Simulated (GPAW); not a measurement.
Consider MgSe (Fm-3m).

```
Se Mg
1.0
     0.00000    2.72550    2.72550
     2.72550    0.00000    2.72550
     2.72550    2.72550    0.00000
Se Mg
1 1
Direct
  0.50000 0.50000 0.50000
  0.00000 0.00000 0.00000
```

Absorber: atom 1, with 6 Mg at 2.73 Å (octahedral, site symmetry m-3m). Method: GPAW, revPBE, full core hole (charged cell), 8-atom cell with 5.5 Å between holes, 4×4×4 k points, dipole transitions, Gaussian full width 2.33 eV up to 4 eV, rising linearly to 3.5 eV at 25 eV.

The database entry behind the starting cell differs from later determinations by our own check (0.1 to 0.3 % short, probably kX units), so it need not match the best structure at ambient conditions.

**Question.** Where do the maxima of the Se K edge fall?

Main maxima up to 28 eV above the zero (height): 6.6 eV (1.79) and 15.8 eV (1.17). A K edge sees empty p states on the absorber. 

The Se K spectrum (energy from the lowest empty level; intensity scaled to a mean of 1 over the first 20 eV):

| E (eV) | intensity |
| --- | --- |
| -2.00 | 0.00 |
| -1.25 | 0.01 |
| -0.50 | 0.03 |
| 0.25 | 0.11 |
| 1.00 | 0.27 |
| 1.75 | 0.51 |
| 2.50 | 0.75 |
| 3.25 | 0.95 |
| 4.00 | 1.15 |
| 4.75 | 1.38 |
| 5.50 | 1.61 |
| 6.25 | 1.77 |
| 7.00 | 1.77 |
| 7.75 | 1.58 |
| 8.50 | 1.31 |
| 9.25 | 1.07 |
| 10.00 | 0.89 |
| 10.75 | 0.76 |
| 11.50 | 0.68 |
| 12.25 | 0.65 |
| 13.00 | 0.68 |
| 13.75 | 0.80 |
| 14.50 | 0.98 |
| 15.25 | 1.12 |
| 16.00 | 1.16 |
| 16.75 | 1.10 |
| 17.50 | 1.01 |
| 18.25 | 0.93 |
| 19.00 | 0.86 |
| 19.75 | 0.78 |
| 20.50 | 0.73 |
| 21.25 | 0.73 |
| 22.00 | 0.74 |
| 22.75 | 0.74 |
| 23.50 | 0.72 |
| 24.25 | 0.73 |
| 25.00 | 0.75 |
| 25.75 | 0.78 |
| 26.50 | 0.82 |
| 27.25 | 0.84 |
| 28.00 | 0.86 |
| 28.75 | 0.89 |

The script folds with a Gaussian, whereas the core hole's own line is a Lorentzian, so the onset is too steep and the first peak too high. The holes are only 5.5 Å apart, so the shape is probably not converged with cell size; no larger cell was run here. The structure is a published determination, not relaxed.

Run times and hardware (GPAW, revPBE, MgSe, cutoff 430 eV), all on 4 MPI ranks of Intel Xeon Platinum 8488C (Sapphire Rapids), shared host:

| run | atoms | k-mesh | spectrum's k-mesh | empty bands | core hole | wall time |
| --- | --- | --- | --- | --- | --- | --- |
| SCF | 2 | 8×8×8 | – | – | – | 5.2 s |
| core-level spectrum | 8 | 4×4×4 | 4×4×4 | 99 | FCH | 24 s |

[Banner, clock and machine lines of the logs are left out without a mark of their own.]

[Logs are printed without paths, hosts, clocks, repeated set-up lines and the standing remarks that a program may print on its own settings, such as how far it seeks lower states.]

[Hosts, paths, dates, database ids (printed as entryN), source tags and the programs' standing remarks are cut or masked in the printed files.]

[Lists of maxima count a maximum above −3 eV only where it reaches 4 % of the highest in the window and stands out from its surroundings by 2 % of it (1.5 % where it reaches 55 %); shoulders and weaker maxima are passed over, and of the rest the first, up to two pre-edge ones and the few strongest are named.]
